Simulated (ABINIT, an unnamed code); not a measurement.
**Rb3Sb (Fm-3m): G0W0 on several meshes in ABINIT**

How does the mesh move the gap of Rb3Sb (Fm-3m)?

Calculated with ABINIT 10.8.3; LDA and many-body steps on it, plane waves.

### 1. The starting structure

The structure is cubic, space group Fm-3m (No. 225). Conventional cell: a = 8.863 Å, b = 8.863 Å, c = 8.863 Å, α = 90.00°, β = 90.00°, γ = 90.00°. Rb has 8 Rb at 3.84 Å nearest. Nearest to Rb lie 4 Sb at 3.84 Å and 4 Rb at 3.84 Å. Nearest to Sb lie 8 Rb at 3.84 Å. Farther neighbours are not listed.

Structure file:

```cif
data_structure
_symmetry_space_group_name_H-M 'Fm-3m'
_symmetry_Int_Tables_number 225
_cell_length_a 8.8632
_cell_length_b 8.8632
_cell_length_c 8.8632
_cell_angle_alpha 90.000
_cell_angle_beta 90.000
_cell_angle_gamma 90.000
_cell_volume 696.25
loop_
_atom_site_label
_atom_site_type_symbol
_atom_site_symmetry_multiplicity
_atom_site_Wyckoff_symbol
_atom_site_fract_x
_atom_site_fract_y
_atom_site_fract_z
_atom_site_occupancy
Rb1 Rb 4 a 0.00000 0.00000 0.00000 1
Rb2 Rb 8 c 0.25000 0.25000 0.75000 1
Sb1 Sb 4 b 0.50000 0.00000 0.00000 1
```

The cell and positions are those that the Materials Project relaxed with its own functionals (PBE, PBE+U or r2SCAN), kept fixed. Spin-orbit coupling is left out unless a step names it.

### 2. Empty states on the mesh, 2×2×2 mesh, 337 bands

This step: ABINIT 10.8.3; DFT, LDA, plane waves, norm-conserving pseudopotentials.

The sums over transitions need many empty states on a uniform mesh; this step solves for them.

run.abi

```
acell 3*1.0 Angstrom
rprim 
  -0.000000000000 4.431586290100 4.431586290100
  4.431586290100 -0.000000000000 4.431586290100
  4.431586290100 4.431586290100 -0.000000000000
ntypat 2
znucl 37 51
natom 4
typat 1 1 1 2
xred 
  0.000000000000 -0.000000000000 0.000000000000
  0.750000000000 0.750000000000 0.750000000000
  0.250000000000 0.250000000000 0.250000000000
  0.500000000000 0.500000000000 0.500000000000
pp_dirpath "pseudos"
pseudos "Rb.upf, Sb.upf"
ecut 40
ngkpt 2 2 2
nshiftk 1
shiftk 0 0 0
kptopt 1
chksymbreak 0
iscf -2
irdden 1
istwfk *1
nband 337
nbdbuf 30
tolwfr 1e-09
nstep 60
prtvol 0
indata_prefix "in"
outdata_prefix "out"
tmpdata_prefix "tmp"
```

The run is started by

```
$ OMP_NUM_THREADS=1 mpirun -n 3 abinit run.abi > log
```

Numbers of over 12 decimals in the logs are rounded to 6 here.

What it wrote:

```text
.Version 10.8.3 of ABINIT. v10.8.2 released Aug 2026.

 Symmetries : space group Fm -3 m (#225); Bravais cF (face-center cubic)
[... echo of the input left out ...]
== DATASET  1 ==================================================================
-   mpi_nproc: 3, omp_nthreads: 1 (-1 if OMP is not activated)

--- !DatasetInfo
iteration_state: {dtset: 1, }
dimensions: {natom: 4, nkpt: 3, mband: 337, nsppol: 1, nspinor: 1, nspden: 1, mpw: 14211, }
cutoff_energies: {ecut:  40.0, pawecutdg:  -1.0, }
[...]
2.81921    2.81921    2.81936    2.82480    2.82480    2.82480    2.82800    2.82800
   2.82800    2.88182    2.88183    2.88185    2.89290    2.89312    2.92496    2.92585
   2.92615
 prteigrs : prtvol=0 or 1, do not print more k-points.

== END DATASET(S) ==============================================================
================================================================================

 -outvars: echo values of variables after computation  --------
            nband         337
             nkpt           3
          spgroup         225
 [... the other variables as echoed above ...]

 Calculation completed.
```

Elapsed: 9 min, on 3 MPI ranks of Intel Xeon Platinum 8259CL at 2.50GHz (Skylake/Cascade Lake), shared host; peak memory 0.61 GiB.

Numbers from this step:

```
gap                                                           : 0.2743 eV
k of the valence top                                          : 0.5, 0.5, 0
k of the conduction bottom                                    : 0, 0, 0
least direct gap                                              : 0.4400 eV
k points computed                                             : 3
lowest point of the top converged band, above the valence top : 72.6272 eV
```

On this mesh the gap is 0.274 eV.

The density comes from a self-consistent run that is not shown.

### 3. Screening, 2×2×2 mesh, 140 bands, screening to 114.3 eV

The RPA dielectric matrix is built and inverted for each q.

This step: RPA screening on LDA, plane waves, norm-conserving pseudopotentials.

run.abi, as its differences from that of step 2:

```diff
@@ -22,10 +22,11 @@
 chksymbreak 0
-iscf -2
-irdden 1
 istwfk *1
-nband 337
-nbdbuf 30
-tolwfr 1e-09
-nstep 60
-prtvol 0
+occopt 1
+irdwfk 1
+optdriver 3
+nband 140
+ecuteps 4.2
+inclvkb 2
+awtr 1
+symchi 1
 indata_prefix "in"
```

The run is started by

```
$ OMP_NUM_THREADS=1 mpirun -n 4 abinit run.abi > log
```

What it wrote:

```text
.Version 10.8.3 of ABINIT. v10.8.2 released Aug 2026.

 Symmetries : space group Fm -3 m (#225); Bravais cF (face-center cubic)
[... echo of the input left out ...]
== DATASET  1 ==================================================================
-   mpi_nproc: 4, omp_nthreads: 1 (-1 if OMP is not activated)

--- !DatasetInfo
iteration_state: {dtset: 1, }
dimensions: {natom: 4, nkpt: 3, mband: 140, nsppol: 1, nspinor: 1, nspden: 1, mpw: 14211, }
cutoff_energies: {ecut:  40.0, pawecutdg:  -1.0, }
electrons: {nelect:   5.00000000E+01, charge:   0.00000000E+00, occopt:   1.00000000E+00, tsmear:   1.00000000E-02, }

 SCREENING: Calculation of the susceptibility and dielectric matrices

 Based on a program developped by R.W. Godby, V. Olevano, G. Onida, and L. Reining.
 Incorporated in ABINIT by V. Olevano, G.-M. Rignanese, and M. Torrent.
.Using double precision arithmetic ; gwpc =  8

[... cell and pseudopotentials left out ...]
--------------------------------------------------------------------------------

 ==== K-mesh for the wavefunctions ====
 Number of points in the irreducible wedge :     3
[... list of points left out ...]
 Together with 48 symmetry operations and time-reversal symmetry
 yields     8 points in the full Brillouin Zone.

 ==== Q-mesh for the screening function ====
 Number of points in the irreducible wedge :     3
[... list of points left out ...]
 Together with 48 symmetry operations and time-reversal symmetry
 yields     8 points in the full Brillouin Zone.

 setmesh: FFT mesh size selected  =    45x   45x   45
          total number of points  =        91125

 vcoul_init : cutoff-mode = AUXILIARY_FUNCTION
 q-points for optical limit:   1
     1)      0.000010    0.000020    0.000030

- screening: taking advantage of time-reversal symmetry
- Maximum band index for partially occupied states nbvw = 25
- Remaining bands to be divided among processors   nbcw = 115
- Number of bands treated by each node ~28

 Number of electrons calculated from density =   50.0000; Expected =   50.0000
 average of density, n =  0.042566
 r_s =    1.7767
 omega_plasma =   19.9016 [eV]

 calculating chi0 at frequencies [eV] :
  1    0.000000E+00    0.000000E+00
  2    0.000000E+00    1.990162E+01

--------------------------------------------------------------------------------
  q-point number  1        q = ( 0.000000, 0.000000, 0.000000) [r.l.u.]
--------------------------------------------------------------------------------
[... chi0 elements left out ...]
 For q-point:  0.000010 0.000020 0.000030
  dielectric constant = 114.2842
  dielectric constant without local fields = 135.8946

  Average fulfillment of the sum rule on Im[epsilon] for q-point    1 :     56.62  [%]
[... wings left out ...]
  q-point number  2        q = ( 0.500000, 0.000000, 0.000000) [r.l.u.]
--------------------------------------------------------------------------------
[... chi0 elements left out ...]
  Average fulfillment of the sum rule on Im[epsilon] for q-point    2 :     61.70  [%]

 [... 1 further q-points ...]
```

Wall time 49 s (4 MPI ranks); peak memory 1.8 GiB.

Numbers from this step:

| Item | Value |
| --- | --- |
| ε∞ with local fields, on this mesh, along the program's q direction | 114.3 |
| the same without local fields | 135.9 |
| plasma frequency | 19.90 eV |
| plane waves in the screening matrix | 531 |

Local fields lower ε∞ by 16 %. The value itself is an artefact of the mesh, where one narrow direct gap carries too much weight.

### 4. 2×2×2

The self-energy is evaluated for the states that the input lists, and the levels follow from it, in one-shot runs by the linearised quasiparticle equation.

This step: G0W0 on LDA, plane waves, norm-conserving pseudopotentials.

run.abi, as its differences from that of step 3:

```diff
@@ -25,8 +25,17 @@
 irdwfk 1
-optdriver 3
+optdriver 4
 nband 140
+gwcalctyp 0
+ecutsigx 40
+symsigma 1
+nkptgw 2
+kptgw 
+  0.5000000000 0.5000000000 0.0000000000
+  0.0000000000 0.0000000000 0.0000000000
+bdgw 
+  24 27
+  23 28
 ecuteps 4.2
-inclvkb 2
-awtr 1
-symchi 1
+irdscr 1
+ppmodel 1
 indata_prefix "in"
```

What it wrote:

```text
.Version 10.8.3 of ABINIT. v10.8.2 released Aug 2026.

 Symmetries : space group Fm -3 m (#225); Bravais cF (face-center cubic)
[... echo of the input left out ...]
== DATASET  1 ==================================================================
-   mpi_nproc: 4, omp_nthreads: 1 (-1 if OMP is not activated)

--- !DatasetInfo
iteration_state: {dtset: 1, }
dimensions: {natom: 4, nkpt: 3, mband: 140, nsppol: 1, nspinor: 1, nspden: 1, mpw: 14211, }
cutoff_energies: {ecut:  40.0, pawecutdg:  -1.0, }
electrons: {nelect:   5.00000000E+01, charge:   0.00000000E+00, occopt:   1.00000000E+00, tsmear:   1.00000000E-02, }

 SIGMA: Calculation of the GW corrections

 Based on a program developped by R.W. Godby, V. Olevano, G. Onida, and L. Reining.
 Incorporated in ABINIT by V. Olevano, G.-M. Rignanese, and M. Torrent.
.Using double precision arithmetic ; gwpc =  8

[... cell and pseudopotentials left out ...]
--------------------------------------------------------------------------------

 ==== K-mesh for the wavefunctions ====
 Number of points in the irreducible wedge :     3
[... list of points left out ...]
 Together with 48 symmetry operations and time-reversal symmetry
 yields     8 points in the full Brillouin Zone.

 ==== Q-mesh for screening function ====
 Number of points in the irreducible wedge :     3
[... list of points left out ...]
 Together with 48 symmetry operations and time-reversal symmetry
 yields     8 points in the full Brillouin Zone.

 vcoul_init : cutoff-mode = AUXILIARY_FUNCTION
 q-points for optical limit:   1
     1)      0.000010    0.000020    0.000030
 setmesh: FFT mesh size selected  =    72x   72x   72
          total number of points  =       373248

 Number of electrons calculated from density =   50.0000; Expected =   50.0000
 average of density, n =  0.042566
 r_s =    1.7767
 omega_plasma =   19.9016 [eV]

 === KS Band Gaps ===
  >>>> For spin  1
   Minimum direct gap =   0.4401 [eV], located at k-point      :   0.0000  0.0000  0.0000
   Fundamental gap    =   0.2743 [eV], Top of valence bands at :   0.5000  0.5000  0.0000
                                       Bottom of conduction at :   0.0000  0.0000  0.0000
 SIGMA fundamental parameters:
 PLASMON POLE MODEL  1
 number of plane-waves for SigmaX                14211
 number of plane-waves for SigmaC and W            531
 number of plane-waves for wavefunctions         14211
 number of bands                                   140
 number of independent spin polarizations            1
 number of spinorial components                      1
 number of k-points in IBZ                           3
 number of q-points in IBZ                           3
 number of symmetry operations                      48
 number of k-points in BZ                            8
 number of q-points in BZ                            8
 number of frequencies for dSigma/dE                 9
 frequency step for dSigma/dE [eV]                0.25
 number of omega for Sigma on real axis              0
 max omega for Sigma on real axis  [eV]           0.00
 zcut for avoiding poles [eV]                     0.10

 EPSILON^-1 parameters (SCR file):
 dimension of the eps^-1 matrix on file            531
 dimension of the eps^-1 matrix used               531
 number of plane-waves for wavefunctions         14211
 number of bands                                   140
 number of q-points in IBZ                           3
 number of frequencies                               2
 number of real frequencies                          1
 number of imag frequencies                          1

 matrix elements of self-energy operator (all in [eV])

 Perturbative Calculation

--- !SelfEnergy_ee
iteration_state: {dtset: 1, }
kpoint     : [   0.500,    0.500,    0.000, ]
spin       : 1
KS_gap     :    1.338
QP_gap     :    1.859
Delta_QP_KS:    0.521
data: !SigmaeeData |
     Band     E0 <VxcDFT>   SigX SigC(E0)      Z dSigC/dE  Sig(E)    E-E0       E
       24   2.139 -10.399 -11.729   1.365   0.767  -0.303 -10.372   0.027   2.165
       25   2.139 -10.399 -11.729   1.365   0.767  -0.303 -10.372   0.027   2.165
       26   3.477  -7.506  -3.439  -3.377   0.795  -0.259  -6.958   0.548   4.025
       27   3.736  -7.428  -3.218  -3.453   0.795  -0.258  -6.826   0.602   4.338

--- !SelfEnergy_ee
iteration_state: {dtset: 1, }
kpoint     : [   0.000,    0.000,    0.000, ]
spin       : 1
KS_gap     :    0.440
QP_gap     :    1.049
Delta_QP_KS:    0.609
data: !SigmaeeData |
     Band     E0 <VxcDFT>   SigX SigC(E0)      Z dSigC/dE  Sig(E)    E-E0       E
       23   1.973 -10.096 -11.368   1.326   0.768  -0.302 -10.054   0.042   2.014
       24   1.973 -10.096 -11.368   1.326   0.768  -0.302 -10.054   0.042   2.014
       25   1.973 -10.096 -11.368   1.326   0.768  -0.302 -10.054   0.042   2.014
       26   2.413  -8.104  -4.066  -3.218   0.794  -0.260  -7.453   0.651   3.064
       27   4.308  -7.531  -3.343  -3.382   0.797  -0.255  -6.889   0.642   4.950
       28   4.308  -7.531  -3.343  -3.382   0.797  -0.255  -6.889   0.642   4.950

== END DATASET(S) ==============================================================
================================================================================

 -outvars: echo values of variables after computation  --------
           etotal      0.0000000000E+00
            nband         140
             nkpt           3
          spgroup         225
 [... the other variables as echoed above ...]

 Calculation completed.
```

The job ended after 30 s (4 MPI ranks; peak memory 2.1 GiB).

Numbers from this step:

```yaml
g0w0_gap_on_the_points_computed: 0.899 eV
starting_gap_on_the_mesh: 0.2743 eV
k_of_the_valence_top: 0.5, 0.5, 0
k_of_the_conduction_bottom: 0, 0, 0
z_at_the_valence_top: 0.767
z_at_the_conduction_bottom: 0.794
least_direct_g0w0_gap_on_the_computed_points: 1.050 eV
```

The gap on the mesh goes from 0.27 eV to 0.90 eV, a correction of +0.62 eV.

### 5. Empty states on the mesh, 4×4×4 mesh, 154 bands

This step: DFT, LDA, plane waves, norm-conserving pseudopotentials.

run.abi, as its differences from that of step 4:

```diff
@@ -17,3 +17,3 @@
 ecut 40
-ngkpt 2 2 2
+ngkpt 4 4 4
 nshiftk 1
@@ -22,20 +22,10 @@
 chksymbreak 0
+iscf -2
+irdden 1
 istwfk *1
-occopt 1
-irdwfk 1
-optdriver 4
-nband 140
-gwcalctyp 0
-ecutsigx 40
-symsigma 1
-nkptgw 2
-kptgw 
-  0.5000000000 0.5000000000 0.0000000000
-  0.0000000000 0.0000000000 0.0000000000
-bdgw 
-  24 27
-  23 28
-ecuteps 4.2
-irdscr 1
-ppmodel 1
+nband 154
+nbdbuf 14
+tolwfr 1e-09
+nstep 60
+prtvol 0
 indata_prefix "in"
```

What it wrote:

```text
.Version 10.8.3 of ABINIT. v10.8.2 released Aug 2026.

 Symmetries : space group Fm -3 m (#225); Bravais cF (face-center cubic)
[... echo of the input left out ...]
== DATASET  1 ==================================================================
-   mpi_nproc: 4, omp_nthreads: 1 (-1 if OMP is not activated)

--- !DatasetInfo
iteration_state: {dtset: 1, }
dimensions: {natom: 4, nkpt: 8, mband: 154, nsppol: 1, nspinor: 1, nspden: 1, mpw: 14232, }
cutoff_energies: {ecut:  40.0, pawecutdg:  -1.0, }
[...]
1.45470    1.45509    1.45509    1.45509    1.45601    1.45601    1.45601    1.49557
   1.49557    1.49557    1.54177    1.54180    1.54190    1.55121    1.55129    1.55164
   1.56763    1.56886
 prteigrs : prtvol=0 or 1, do not print more k-points.

== END DATASET(S) ==============================================================
================================================================================

 -outvars: echo values of variables after computation  --------
            nband         154
             nkpt           8
          spgroup         225
 [... the other variables as echoed above ...]

 Calculation completed.
```

Run time: 4.9 min. Hardware: 4 MPI ranks; peak memory 0.71 GiB; 19 min of CPU time.

This step gave:

```
gap                                                           : 0.2743 eV
k of the valence top                                          : 0.5, 0.5, 0
k of the conduction bottom                                    : 0, 0, 0
least direct gap                                              : 0.4400 eV
k points computed                                             : 8
lowest point of the top converged band, above the valence top : 36.89 eV
```

On this mesh the gap is 0.274 eV.

### 6. Screening, 4×4×4 mesh, 140 bands, screening to 114.3 eV

This step: RPA screening on LDA, plane waves, norm-conserving pseudopotentials.

run.abi, as its differences from that of step 5:

```diff
@@ -22,10 +22,11 @@
 chksymbreak 0
-iscf -2
-irdden 1
 istwfk *1
-nband 154
-nbdbuf 14
-tolwfr 1e-09
-nstep 60
-prtvol 0
+occopt 1
+irdwfk 1
+optdriver 3
+nband 140
+ecuteps 4.2
+inclvkb 2
+awtr 1
+symchi 1
 indata_prefix "in"
```

What it wrote:

```text
.Version 10.8.3 of ABINIT. v10.8.2 released Aug 2026.

 Symmetries : space group Fm -3 m (#225); Bravais cF (face-center cubic)
[... echo of the input left out ...]
== DATASET  1 ==================================================================
-   mpi_nproc: 4, omp_nthreads: 1 (-1 if OMP is not activated)

--- !DatasetInfo
iteration_state: {dtset: 1, }
dimensions: {natom: 4, nkpt: 8, mband: 140, nsppol: 1, nspinor: 1, nspden: 1, mpw: 14232, }
cutoff_energies: {ecut:  40.0, pawecutdg:  -1.0, }
electrons: {nelect:   5.00000000E+01, charge:   0.00000000E+00, occopt:   1.00000000E+00, tsmear:   1.00000000E-02, }

 SCREENING: Calculation of the susceptibility and dielectric matrices

 Based on a program developped by R.W. Godby, V. Olevano, G. Onida, and L. Reining.
 Incorporated in ABINIT by V. Olevano, G.-M. Rignanese, and M. Torrent.
.Using double precision arithmetic ; gwpc =  8

[... cell and pseudopotentials left out ...]
--------------------------------------------------------------------------------

 ==== K-mesh for the wavefunctions ====
 Number of points in the irreducible wedge :     8
[... list of points left out ...]
 Together with 48 symmetry operations and time-reversal symmetry
 yields    64 points in the full Brillouin Zone.

 ==== Q-mesh for the screening function ====
 Number of points in the irreducible wedge :     8
[... list of points left out ...]
 Together with 48 symmetry operations and time-reversal symmetry
 yields    64 points in the full Brillouin Zone.

 setmesh: FFT mesh size selected  =    45x   45x   45
          total number of points  =        91125

 vcoul_init : cutoff-mode = AUXILIARY_FUNCTION
 q-points for optical limit:   1
     1)      0.000010    0.000020    0.000030

- screening: taking advantage of time-reversal symmetry
- Maximum band index for partially occupied states nbvw = 25
- Remaining bands to be divided among processors   nbcw = 115
- Number of bands treated by each node ~28

 Number of electrons calculated from density =   50.0000; Expected =   50.0000
 average of density, n =  0.042566
 r_s =    1.7767
 omega_plasma =   19.9016 [eV]

 calculating chi0 at frequencies [eV] :
  1    0.000000E+00    0.000000E+00
  2    0.000000E+00    1.990162E+01

--------------------------------------------------------------------------------
  q-point number  1        q = ( 0.000000, 0.000000, 0.000000) [r.l.u.]
--------------------------------------------------------------------------------
[... chi0 elements left out ...]
 For q-point:  0.000010 0.000020 0.000030
  dielectric constant =  21.3045
  dielectric constant without local fields =  24.1127

  Average fulfillment of the sum rule on Im[epsilon] for q-point    1 :     56.66  [%]
[... wings left out ...]
  q-point number  2        q = ( 0.250000, 0.000000, 0.000000) [r.l.u.]
--------------------------------------------------------------------------------
[... chi0 elements left out ...]
  Average fulfillment of the sum rule on Im[epsilon] for q-point    2 :     65.76  [%]

 [... 6 further q-points ...]
```

The job ended after 8.3 min (4 MPI ranks; peak memory 3.6 GiB).

Numbers from this step:

| Item | Value |
| --- | --- |
| ε∞ with local fields, on this mesh, along the program's q direction | 21.30 |
| the same without local fields | 24.11 |
| plasma frequency | 19.90 eV |
| plane waves in the screening matrix | 531 |

(Part 1 of 2 ends here.)

[Paths, hosts, dates, memory and timing lines, banners, echoed tables and standing remarks are left out of the program output.]

[Logs are printed without paths, hosts, clocks, repeated set-up lines and the standing remarks that a program may print on its own settings, such as how far it seeks lower states.]

[Runs of the session that timed out or met a known fault of the program may be left out.]

[Hosts, paths, dates, database ids (printed as entryN), source tags and the programs' standing remarks are cut or masked in the printed files.]

[G0W0 gaps are taken among the corrected bands and points alone; a level outside them can change the order at an edge.]

[Where the unnamed code stands beside ABINIT at settings called matched, ABINIT's density can come from a denser mesh and the files from another edition; pairs whose starting gaps differed by over 0.03 eV were left out, so agreement reads better than it is.]
